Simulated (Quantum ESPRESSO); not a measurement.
## How CaS (Oldhamite) absorbs and reflects light

Wanted: where CaS (Oldhamite) starts to absorb, how strongly, and its refractive index. The cell comes from an older database entry, whose edges can differ from later determinations, mostly by under a per cent.

Program: Quantum ESPRESSO 7.5. Level of theory: DFT, PBE, plane waves with norm-conserving potentials (PseudoDojo), scalar-relativistic, independent-particle optical response without local fields and without the non-local commutator. Results are calculated unless marked as measured.

This account leaves out most program logs.

The database entry behind the starting cell differs from later determinations by our own check (0.1 to 0.3 % short, probably kX units), so it need not match the best structure at ambient conditions.

## Step 1: The structure

The structure is cubic, space group Fm-3m (No. 225). The conventional cell has a = 5.686 Å, b = 5.686 Å, c = 5.686 Å, α = 90.00°, β = 90.00°, γ = 90.00°. Ca has 6 S at 2.84 Å nearest. S has 6 Ca at 2.84 Å nearest. Farther neighbours and most contacts between anions are not listed.

## Step 2: Ground state

The self-consistent density comes first; it also tells whether there is a gap, which decides the occupations and the need for a Drude term.

This step: DFT, PBE, plane waves with norm-conserving potentials (PseudoDojo), scalar-relativistic, ground state (Quantum ESPRESSO 7.5).

File scf.in:

```
&control
  calculation = 'scf'
  prefix = 'x'
  outdir = './tmp'
  pseudo_dir = './'
  verbosity = 'high'
/
&system
  ibrav = 0
  nat = 2
  ntyp = 2
  ecutwfc = 70
  occupations = 'smearing'
  smearing = 'fd'
  degauss = 0.003675
  nbnd = 12
/
&electrons
  conv_thr = 1e-09
  electron_maxstep = 100
/
ATOMIC_SPECIES
  Ca 1.0 Ca.upf
  S 1.0 S.upf
CELL_PARAMETERS angstrom
  0.000000000000 2.843000000000 2.843000000000
  2.843000000000 0.000000000000 2.843000000000
  2.843000000000 2.843000000000 0.000000000000
ATOMIC_POSITIONS crystal
  Ca 0.000000000000 0.000000000000 0.000000000000
  S 0.500000000000 0.500000000000 0.500000000000
K_POINTS automatic
  7 7 7 0 0 0
```

Run with:

```sh
$ mpirun -n 4 pw.x -nk 4 -in scf.in
```

Wall time 9.5 s (4 MPI ranks of Arm Neoverse N1, shared host); peak memory 0.07 GiB; 38 s of CPU time.

This step gave:

```
total energy           : -99.82 Ry
gap on the k-mesh      : 2.420 eV
direct gap on the mesh : 3.209 eV
```

There is a gap, 2.42 eV on this mesh (points off the mesh can give less), so no carriers' term is needed.

## Step 3: Ground state with the final occupations

With the gap or the metal settled, the ground state is repeated with the fitting occupations, and the later steps take its density.

scf.in, as its differences from that of step 2:

```diff
@@ -12,6 +12,3 @@
   ecutwfc = 70
-  occupations = 'smearing'
-  smearing = 'fd'
-  degauss = 0.003675
-  nbnd = 12
+  occupations = 'fixed'
 /
```

Run with:

```sh
$ mpirun -n 4 pw.x -nk 4 -in scf.in
```

It took 8.3 s on 4 MPI ranks; peak memory 0.07 GiB.

## Step 4: Bands on the whole mesh, 11×11×11

The response needs many more empty bands than the density does.

This step: DFT, PBE, plane waves with norm-conserving potentials (PseudoDojo), scalar-relativistic, bands at fixed density (Quantum ESPRESSO 7.5).

nscf.in, as its differences from scf.in of step 3:

```diff
@@ -1,3 +1,3 @@
 &control
-  calculation = 'scf'
+  calculation = 'nscf'
   prefix = 'x'
@@ -5,3 +5,2 @@
   pseudo_dir = './'
-  verbosity = 'high'
 /
@@ -13,2 +12,5 @@
   occupations = 'fixed'
+  nbnd = 28
+  nosym = .true.
+  noinv = .true.
 /
@@ -17,2 +19,3 @@
   electron_maxstep = 100
+  diago_full_acc = .true.
 /
@@ -29,2 +32,2 @@
 K_POINTS automatic
-  7 7 7 0 0 0
+  11 11 11 0 0 0
```

Run with:

```sh
$ mpirun -n 4 pw.x -nk 4 -in nscf.in
```

Wall time 17 min (4 MPI ranks); peak memory 0.06 GiB; 67 min of CPU time.

## Step 5: Dielectric function

The spectrum is a sum over vertical transitions between filled and empty bands at the fixed density, so many empty bands are needed.

This step: DFT, PBE, plane waves with norm-conserving potentials (PseudoDojo), scalar-relativistic, independent-particle optical response without local fields and without the non-local commutator (Quantum ESPRESSO 7.5).

File epsilon.in:

```
&inputpp
  prefix = 'x'
  outdir = './tmp'
  calculation = 'eps'
/
&energy_grid
  smeartype = 'gauss'
  intersmear = 0.3
  wmin = 0.0
  wmax = 22
  nw = 500
/
```

Run with:

```sh
$ mpirun -n 4 epsilon.x -nk 4 -in epsilon.in
```

The job ended after 3 s (4 MPI ranks; peak memory 0.05 GiB; 12 s of CPU time).

Numbers from this step:

| Quantity | Value |
| --- | --- |
| electronic dielectric constant ε∞, mean over x, y and z (by symmetry where fewer were run) | 6.270 |
| main peak of Im epsilon, first axis | 6.580 eV |
| centre of weight of the strongest loss peak in the window | 17.01 eV |

Some rows of epsi_x.dat:

```text
# energy grid [eV]     epsi_x  epsi_y  epsi_z
#
    0.176352705    0.007972090    0.007972090    0.007972090
    1.234468938    0.064101790    0.064101791    0.064101790
    2.292585170    0.188917282    0.188917284    0.188917282
    3.350701403    1.963362510    1.963362513    1.963362510
    4.408817635    5.302021961    5.302021965    5.302021961
    5.466933868    6.973675688    6.973675693    6.973675687
    6.525050100    9.128323740    9.128323745    9.128323739
    7.583166333    8.193838879    8.193838886    8.193838879
    8.641282565    4.951948016    4.951948024    4.951948015
    9.699398798    1.896764336    1.896764346    1.896764335
   10.757515030    2.174634900    2.174634911    2.174634898
   11.815631263    2.929400677    2.929400691    2.929400675
   12.873747495    1.418477685    1.418477702    1.418477684
   13.931863727    1.347237106    1.347237126    1.347237104
   14.989979960    0.845058260    0.845058286    0.845058259
   16.048096192    0.682202422    0.682202453    0.682202420
   17.106212425    0.648397884    0.648397923    0.648397881
   18.164328657    0.334031564    0.334031615    0.334031561
   19.222444890    0.252826129    0.252826196    0.252826126
   20.280561122    0.215454554    0.215454648    0.215454552
   21.338677355    0.201822574    0.201822713    0.201822574
```

The Im ε, any direction has structure finer than the step of the table below, so its rows give means over 0.5 eV, whole bins alone (the curve runs from 0 to 22 eV). Peaks (eV: height): 5.29: 7.52, 5.86: 9.25, 6.57: 9.29, 7.41: 8.70, 11.90: 3.04.

Values under the direct gap are tails of Lorentzian lines. Im ε, any direction against photon energy; means over each step:

photon energy (eV), Im ε, any direction and a bar:
```
      0.5       0.02 
      1.0       0.05 
      1.5       0.08 
      2.0       0.14 
      2.5       0.25 #
      3.0       0.80 ###
      3.5       2.61 #########
      4.0       4.39 ###############
      4.5       5.51 ###################
      5.0       6.84 ########################
      5.5       7.11 #########################
      6.0       8.62 ##############################
      6.5       8.54 ##############################
      7.0       7.93 ############################
      7.5       8.34 #############################
      8.0       6.62 #######################
      8.5       5.22 ##################
      9.0       3.86 #############
      9.5       2.50 #########
     10.0       1.90 #######
     10.5       2.04 #######
     11.0       2.19 ########
     11.5       2.77 ##########
     12.0       2.81 ##########
     12.5       1.99 #######
     13.0       1.43 #####
     13.5       1.29 ####
     14.0       1.29 ####
     14.5       1.12 ####
     15.0       0.86 ###
     15.5       0.87 ###
     16.0       0.73 ##
     16.5       0.72 ##
     17.0       0.75 ###
     17.5       0.37 #
     18.0       0.32 #
     18.5       0.36 #
     19.0       0.25 #
     19.5       0.26 #
     20.0       0.22 #
     20.5       0.20 #
     21.0       0.19 #
     21.5       0.20 #
```

The Re ε, any direction by photon energy:

```csv
photon energy (eV),"Re ε, any direction"
0.0,6.27
0.5,6.31
1.0,6.43
1.5,6.64
2.0,7.00
2.5,7.60
3.0,8.79
3.5,9.57
4.0,9.00
4.5,8.36
5.0,7.53
5.5,5.55
6.0,4.22
6.5,4.01
7.0,1.38
7.5,0.233
8.0,-2.30
8.5,-1.89
9.0,-1.95
9.5,-1.85
10.0,-0.524
10.5,-0.128
11.0,0.230
11.5,-0.0115
12.0,-0.626
12.5,-0.961
13.0,-0.533
13.5,-0.297
14.0,-0.242
14.5,-0.237
15.0,-0.133
15.5,0.0810
16.0,0.0640
16.5,0.225
17.0,0.0146
17.5,0.197
18.0,0.458
18.5,0.599
19.0,0.629
19.5,0.767
20.0,0.875
20.5,0.987
21.0,1.13
21.5,1.25
22.0,1.44
```

Values under the direct gap are tails of Lorentzian lines. Loss function −Im 1/ε at q → 0, any direction against energy loss; read off at these points:

```csv
energy loss (eV),"loss function −Im 1/ε at q → 0, any direction"
0.00,0
0.50,5.8e-4
1.00,0.00120
1.50,0.00190
2.00,0.00280
2.50,0.00424
3.00,0.00884
3.50,0.0275
4.00,0.0441
4.50,0.0555
5.00,0.0663
5.50,0.0885
6.00,0.0916
6.50,0.0931
7.00,0.127
7.50,0.118
8.00,0.139
8.50,0.171
9.00,0.208
9.50,0.259
10.00,0.472
10.50,0.484
10.58,0.507
11.00,0.474
11.50,0.354
12.00,0.326
12.50,0.401
13.00,0.595
13.50,0.739
14.00,0.714
14.50,0.835
15.00,1.16
15.21,1.28
15.50,1.11
16.00,1.41
16.50,1.30
17.00,1.22
17.41,2.21
17.50,2.14
18.00,1.02
18.50,0.746
19.00,0.496
19.50,0.388
20.00,0.268
20.50,0.196
21.00,0.143
21.50,0.127
22.00,0.0694
```

Refractive index n and extinction k against photon energy:

```csv
photon energy (eV),n,k
0,2.50,0
1,2.54,0.00974
2,2.65,0.0260
3,2.97,0.116
4,3.09,0.720
5,2.99,1.18
6,2.65,1.68
7,2.14,1.79
8,1.50,2.13
9,1.08,1.76
10,0.873,1.13
11,1.08,0.966
12,1.09,1.35
13,0.724,1.03
14,0.754,0.900
15,0.600,0.702
16,0.621,0.567
17,0.646,0.635
18,0.713,0.224
19,0.805,0.137
20,0.942,0.116
21,1.06,0.0871
22,1.20,0.0604
```

The reflectivity at normal incidence, any direction has structure finer than the step of the table below, so its rows give means over 1 eV, whole bins alone (the curve runs from 0 to 22 eV). Peaks (eV: height): 7.9: 44.9, 9.4: 44.6, 12.7: 35.5, 17.2: 20.8.

Reflectivity at normal incidence, any direction against photon energy; means over each step:

```csv
photon energy (eV),"reflectivity at normal incidence, any direction (%)"
1,18.9
2,20.5
3,24.7
4,28.2
5,30.2
6,32.4
7,35.5
8,41.1
9,42.8
10,30.2
11,19.0
12,28.3
13,29.9
14,22.5
15,20.1
16,14.4
17,14.4
18,5.45
19,2.06
20,0.511
21,0.324
```

Optical constants at common wavelengths, from n + ik = √ε:

```csv
wavelength (nm),n,k,R (%),1/α
1550,2.52,0.008,18.7,16 µm
800,2.58,0.017,19.5,3.7 µm
633,2.64,0.025,20.3,2.0 µm
405,3.00,0.144,25.1,224 nm
365,3.12,0.352,27.1,83 nm
308,3.08,0.729,28.3,34 nm
248,2.99,1.177,30.9,17 nm
```

Below the direct gap, k and the depth come from the tails of the Lorentzian lines, not from transitions.

Rows near the edge hang on the gap, which this functional as a rule makes too small, and phonon-assisted absorption is left out.

## Step 6: Summary of results

```
electronic dielectric constant ε∞, mean over x, y and z (by symmetry where fewer were run) (independent particles) : 6.27
main peak of Im epsilon, first axis                                                                                : 6.58 eV
centre of weight of the strongest loss peak in the window, first axis                                              : 17.0 eV
```

What this shows: At this level (PBE, independent particles) CaS has ε∞ = 6.27 and n = 2.52 at 1550 nm, and Im ε peaks at 6.6 eV. Distinct maxima of Im ε, read by a parabola through the highest points, lie at 5.31 eV (7.5), 5.88 eV (9.3), 6.58 eV (9.3) and 7.41 eV (8.7). Excitons and phonon-assisted transitions are missing, and so are local fields; PBE gaps are as a rule too small, which pulls the onset down and ε∞ up. epsilon.x leaves out the commutator of the non-local potential, so its intensities are off, as a rule too high. The sum runs over mesh points, so small or evenly spaced maxima can still be ripples of the mesh.

[Machine, clock, banner and «Message from routine» lines are left out of the logs.]

[Logs are printed without paths, hosts, clocks, repeated set-up lines and the standing remarks that a program may print on its own settings, such as how far it seeks lower states.]

[Hosts, paths, dates, database ids (printed as entryN), source tags and the programs' standing remarks are cut or masked in the printed files.]
